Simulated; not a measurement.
# From PBE to G0W0: HfS2 (P-3m1), part 2 of 3

Aim: the quasiparticle gap of HfS2 (P-3m1), starting from PBE.

PBE, then G0W0 on it, plane waves, PAW. Known limits of the many-body steps: finite bands, screening cutoff and k mesh; no spin-orbit coupling in G0W0.

So far. Step 2 (The PBE band structure): Over mesh and path the gap is 0.989 eV, from k = (0.033, 0.033, 0.000) to k = (0.500, 0.000, 0.500). The least direct gap found is 1.881 eV, at k = (0.000, 0.250, 0.250).

### Step 3. The quasiparticle correction

G0W0 replaces the xc potential by a self-energy built once from the orbitals of the start. Levels are corrected in the window of bands that the input names, at points of the mesh.

This step: G0W0 on PBE, plane waves, PAW; PAW set soft_1.

input.yaml

```yaml
crystal:
  lattice:
    - [3.635, 0.0, 0.0]
    - [-1.8175, 3.148002, 0.0]
    - [0.0, 0.0, 5.85]
  atoms:
    - { symbol: Hf, position: [0.0, 0.0, 0.0] }
    - { symbol: S, position: [0.6666666667, 0.3333333333, 0.753059903] }
    - { symbol: S, position: [0.3333333333, 0.6666666667, 0.246940097] }
kpoints:
  mp_grid: { grid: [6, 6, 4] }
hamiltonian:
  xc: pbe
  pseudopotentials: { kind: paw, paw: { folder: soft_1 } }
scf:
  occupations: { method: fixed }
gw:
  n_empty_bands: 429
  ecut_chi: 200.0
  qp_bands: [v2, c2]
  qp_kpoints: band_edges
  screening: { model: contour_deformation }
```

Started as:

```sh
> dft run input.yaml --threads 3 --pin off --max-ram 92160MiB --backend cuda --events-out ev --progress --plain --runs-dir out --devices 1 --max-vram 13GiB
```

Numbers of over 12 decimals in the logs are rounded to 6 here.

What it wrote:

```text
GPUs: using 1 of 1 available (devices: 1).
[...]
GPU FFT provider: cuFFT
GPU libraries: cuBLAS 13.8.2, cuFFT 12.4.0, cuSOLVER 12.3.4
Crystal: 3 atoms, lattice volume = 66.941 Å³
Basis set: ecut = 420 eV, 1315 PW (Γ)
Bands: 23, of which v1, the nominal top of the filled ones, is band 19 counted from 1 (18 counted from 0)
Symmetry: 12 space group operations
[...]
k-points: 24 of 144
[...]
GPU buffer pool allocated for 25000 grid points (all kernels)
[...]
SCF iter   1: F=—  HF=-17532.466025 eV  |F-HF|=—  |Δ(HF+E_count)|=         —  Δρ=5.92e-2  dr2=6.70e0  ethr=3.10e-3  ⟨swp⟩=4.1  Hψ=2213  notcnv=0  defer=43
[...]
SCF iter   9: F=-17531.001209 eV  HF=-17531.001209 eV  |F-HF|=1.52e-7  |Δ(HF+E_count)|=   1.86e-6  Δρ=8.67e-6  dr2=6.64e-8  ethr=2.63e-10  ⟨swp⟩=7.5  Hψ=2521  notcnv=0
SCF 1 converged in 9 iterations: F = -17531.001209 eV  dr2 = 6.64e-8
[...]
NSCF: frozen V_eff on 24 k-points, pencils in batches of 32, up to order 92
the band table was solved once the SCF had ended and its energy, with any forces and stress, was formed, with the checks that follow a solve (2847 applications of the Hamiltonian). They found nothing against the state; the energy, forces and stress were not computed again (output.eigenvalues in the input reference)
[...]
NSCF: frozen V_eff on 24 k-points
G₀W₀ screening: q 1/24
[... further progress lines ...]
SCF converged after 9 iterations
Free energy (F): -17531.001209 eV
[...]
Internal energy: -17531.001209 eV  (E = F + TS)
E sigma→0 (E₀):  -17531.001209 eV
Fermi energy:    8.551468 eV
[...]
--- Band table (eV; the first three rows and the last of 24) ---
  k-point 0: bands = [... 15 lower, 5.6909, 8.4037, 8.4037, 8.5515, 10.4421, 10.4421, 11.0642, 13.8288]
  k-point 1: bands = [... 15 lower, 5.7126, 7.6572, 8.3303, 8.3303, 10.4188, 10.4188, 11.2460, 14.0475]
  k-point 2: bands = [... 15 lower, 5.7351, 6.6548, 8.2585, 8.2585, 10.3952, 10.3952, 11.3203, 14.2898]
  k-point 23: bands = [... 15 lower, 4.7679, 6.2576, 6.6836, 6.6836, 11.2409, 11.7936, 11.7936, 14.7194]
--- G₀W₀: contour deformation, 7 samples at zero and on the imaginary axis and 1 off it, 144 q-points, 429 empty bands' worth ---
  eigenvalues of the whole cell's RPA ε∞ on this k-mesh (on a slab, of 1 + 4πα/V) = 4.9867, 11.4436, 11.4436; static W/v taken at q = 0 is 0.102226
  bands read: the sum over 448 bands ends inside a degenerate multiplet in 2 slots, whose members it reads at an even weight; the widest, k=1: bands 448 to 449 (counted from 1) at 1/2 each
  gw.qp_kpoints: band_edges: 16 of 24 stored k-points solved, in 1 pass; an edge of the gap read off the rows below is read off those points alone
    valence top: of the k-points left out ik 6 came nearest to being solved in a further pass, in band 19 (counted from 1, as in the quasiparticle table): it holds the edge there only if its correction is more favourable than any solved in that band by at least 0.588 eV; those differ by 0.113 eV
    conduction bottom: of the k-points left out ik 6 came nearest to being solved in a further pass, in band 20 (counted from 1, as in the quasiparticle table): it holds the edge there only if its correction is more favourable than any solved in that band by at least 0.722 eV; those differ by 0.135 eV
    ik  band        ε_KS         Σx   Σc(E_QP)       V_xc       Z   E_QP_lin       E_QP  E_QP is
     0    18      8.4037   -18.6831     1.5650   -16.3914  0.7479     7.6668     7.6771  root
     0    19      8.5515   -18.4225     1.6167   -16.0859  0.7423     7.8210     7.8316  root
     0    20     10.4421   -10.7833    -4.8375   -15.9370  0.7524    10.7605    10.7582  root
     0    21     10.4421   -10.7833    -4.8375   -15.9370  0.7524    10.7605    10.7582  root
     1    18      8.3303   -18.6264     1.5950   -16.3022  0.7471     7.5906     7.6012  root
     1    19      8.3303   -18.6264     1.5950   -16.3022  0.7471     7.5906     7.6012  root
     1    20     10.4188   -10.7349    -4.8241   -15.8722  0.7529    10.7343    10.7321  root
     1    21     10.4188   -10.7349    -4.8241   -15.8722  0.7529    10.7343    10.7321  root
     2    18      8.2585   -18.5770     1.6271   -16.2176  0.7463     7.5154     7.5263  root
     2    19      8.2585   -18.5770     1.6271   -16.2176  0.7463     7.5154     7.5263  root
     2    20     10.3952   -10.6862    -4.8102   -15.8071  0.7534    10.7080    10.7058  root
     2    21     10.3952   -10.6862    -4.8102   -15.8071  0.7534    10.7080    10.7058  root
     3    18      7.7912   -18.1839     1.5917   -15.8884  0.7437     7.0765     7.0875  root
     3    19      8.4277   -18.4054     1.6791   -16.0162  0.7399     7.7069     7.7176  root
     3    20     10.3279   -10.5104    -4.6097   -15.3838  0.7533    10.5931    10.5917  root
     3    21     11.1829   -11.1589    -5.0192   -16.4644  0.7366    11.4713    11.4691  root
     4    18      7.8446   -18.1946     1.5522   -15.9424  0.7445     7.1342     7.1447  root
     4    19      8.0917   -18.2268     1.7726   -15.7318  0.7383     7.3572     7.3695  root
     4    20     10.3042   -10.4557    -4.6343   -15.3577  0.7540    10.5734    10.5719  root
     4    21     11.1767   -11.1810    -4.9846   -16.4455  0.7370    11.4586    11.4566  root
     5    18      7.4634   -17.9159     2.0806   -15.0886  0.7300     6.6994     6.7168  root
     5    19      7.7146   -18.0998     1.6213   -15.7701  0.7428     6.9949     7.0064  root
     5    20     10.2765   -10.4447    -4.5849   -15.2866  0.7554    10.5349    10.5336  root
     5    21     11.1877   -11.2001    -5.0095   -16.4937  0.7364    11.4739    11.4718  root
     7    18      7.2212   -18.3048     2.0082   -15.5391  0.7356     6.4480     6.4636  root
     7    19      7.4113   -17.8257     2.0052   -15.1070  0.7277     6.6820     6.6978  root
     7    20      9.8655   -10.3286    -4.2540   -14.7892  0.7571    10.0729    10.0721  root
     7    21     12.0506   -11.2530    -5.6163   -17.2015  0.7208    12.3863    12.3828  root
     8    18      7.3896   -18.4139     1.9194   -15.7438  0.7388     6.6247     6.6388  root
     8    19      7.8901   -18.3417     1.8622   -15.7554  0.7352     7.1532     7.1661  root
     8    20      9.7693   -10.0679    -4.3070   -14.5952  0.7594     9.9905     9.9897  root
     8    21     12.0688   -11.3249    -5.5808   -17.2372  0.7216    12.4037    12.4002  root
     9    18      7.3646   -18.4093     1.9362   -15.7189  0.7386     6.5960     6.6104  root
     9    19      7.5491   -18.1661     2.0750   -15.3453  0.7301     6.7873     6.8033  root
     9    20      9.7604   -10.0333    -4.2965   -14.5449  0.7606     9.9764     9.9756  root
     9    21     12.1321   -11.4391    -5.6615   -17.4306  0.7174    12.4656    12.4620  root
    10    18      7.0834   -17.7988     2.2631   -14.8066  0.7181     6.3359     6.3543  root
    10    19      7.1956   -18.3057     2.0285   -15.5152  0.7355     6.4175     6.4335  root
    10    20      9.8472   -10.2602    -4.2533   -14.7183  0.7585    10.0528    10.0521  root
    10    21     12.1076   -11.3512    -5.6853   -17.3677  0.7173    12.4424    12.4388  root
[...]
16    18      6.7350   -17.8080     1.9882   -15.1212  0.7275     6.0212     6.0364  root
    16    19      7.6619   -18.2125     2.0810   -15.3821  0.7317     6.8967     6.9126  root
    16    20     10.8747   -10.6215    -4.9918   -15.8949  0.7406    11.1584    11.1563  root
    16    21     10.9012   -10.7345    -4.4914   -15.4242  0.7484    11.1003    11.0994  root
    20    18      6.4452   -18.4929     2.4626   -15.3301  0.7078     5.7317     5.7451  root
    20    19      6.9774   -18.1432     2.3414   -15.0452  0.7210     6.2023     6.2208  root
    20    20     10.6021   -10.8183    -4.4704   -15.4921  0.7468    10.8064    10.8055  root
    20    21     11.7946   -10.7499    -5.3176   -16.3606  0.7300    12.0903    12.0877  root
    23    18      6.6836   -18.6496     2.3684   -15.6034  0.7079     5.9934     6.0058  root
    23    19      6.6836   -18.6496     2.3684   -15.6034  0.7079     5.9934     6.0058  root
    23    20     11.2409   -10.4860    -5.3237   -16.1276  0.7402    11.5615    11.5588  root
    23    21     11.7936   -10.5415    -5.2701   -16.0866  0.7288    12.0707    12.0686  root
```

Wall time 57 s (1 × NVIDIA H100 80GB HBM3 (shared by 6 runs) with 3 threads of AMD EPYC 7R13 (Zen 3), shared host); peak memory 2 GiB.

Numbers from this step:

| Property | Result |
| --- | --- |
| bands summed | 448 |
| RPA ε∞ on this mesh (eigenvalues) | 4.987, 11.44, 11.44 |
| plane waves in the screening matrix | 415 |
| q-points in the mesh | 144 |
| G0W0 gap over the corrected points | 1.913 eV |
| k of the valence top | 0, 0, 0 |
| k of the conduction bottom | 0, -0.5, -0.5 |
| starting gap on the mesh | 0.9897 eV |
| Z at the valence top | 0.7423 |
| Z at the conduction bottom | 0.7609 |
| least direct G0W0 gap over the corrected points | 2.824 eV |

Over 16 of 24 irreducible mesh points the G0W0 gap is 1.913 eV, from k = Γ to k = (0.000, -0.500, -0.500). The PBE gap of this run on the mesh is 0.990 eV. The two states that bound the G0W0 gap lie that far apart at the start, so the correction of the gap is 1.913 − 0.990 = +0.923 eV. The start of this run differs from the step before in mesh (12×12×4 and 6×6×4).

Labels follow the order of the start: v1 is the top filled band, c1 the lowest empty one; levels that stay degenerate share a row, the window can cut a multiplet, doubted levels are not marked in this list, bands outside the window were not corrected, and the list may be a part of the corrected levels. Levels before and after the correction, in eV, zero at the valence-band top of each column:

|  | conduction bottom | valence top |
| --- | --- | --- |
| Kohn-Sham | 0.99 | 0.00 |
| G0W0 | 1.91 | 0.00 |

|  | level | occupation | energy (eV) |
| --- | --- | --- | --- |
| Kohn-Sham | Γ v2 | 2 | -0.148 |
| Kohn-Sham | Γ v1 | 2 | 0.000 |
| Kohn-Sham | Γ c1-c2 | 0 | 1.891 |
| Kohn-Sham | (0 -0.5 -0.5) v2 | 2 | -1.138 |
| Kohn-Sham | (0 -0.5 -0.5) v1 | 2 | -0.929 |
| Kohn-Sham | (0 -0.5 -0.5) c1 | 0 | 0.990 |
| Kohn-Sham | (0 -0.5 -0.5) c2 | 0 | 3.923 |
| G0W0 | Γ v2 | 2 | -0.155 |
| G0W0 | Γ v1 | 2 | 0.000 |
| G0W0 | Γ c1-c2 | 0 | 2.927 |
| G0W0 | (0 -0.5 -0.5) v2 | 2 | -1.202 |
| G0W0 | (0 -0.5 -0.5) v1 | 2 | -0.962 |
| G0W0 | (0 -0.5 -0.5) c1 | 0 | 1.913 |
| G0W0 | (0 -0.5 -0.5) c2 | 0 | 5.020 |

The parts of the quasiparticle energy for the two states that bound the G0W0 gap, in eV on the run's own scale (QP = start + Σx + Σc − Vxc, with Σc at the quasiparticle energy):

| edge | k | band | start | Σx | Σc | Vxc | Z | QP |
| --- | --- | --- | --- | --- | --- | --- | --- | --- |
| valence top | Γ | 19 | 8.552 | −18.422 | 1.617 | −16.086 | 0.742 | 7.832 |
| conduction bottom | (0.000, -0.500, -0.500) | 20 | 9.541 | −10.060 | −4.161 | −14.424 | 0.761 | 9.745 |

(Continued in part 3 of 3.)

[Paths, hosts, dates, memory and timing lines, banners, echoed tables and standing remarks are left out of the program output.]

[Logs are printed without paths, hosts, clocks, repeated set-up lines and the standing remarks that a program may print on its own settings, such as how far it seeks lower states.]

[Runs of the session that timed out or met a known fault of the program may be left out.]

[Cells called generated may have been cut or substituted from an entry of the Crystallography Open Database or the Materials Project.]

[Hosts, paths, dates, database ids (printed as entryN), source tags and the programs' standing remarks are cut or masked in the printed files.]

[Where an RPA ε∞ is given, it is that of the G0W0 mesh and is not shown converged in it. Names of k-points follow the symmetry that the program found, which can be lower than the space group named. Band edges on a path are those of the sampled points; other points can move an edge, and change direct to indirect where valleys lie close.]

[Hybrid gaps are those of their k-mesh and are not shown converged in it.]
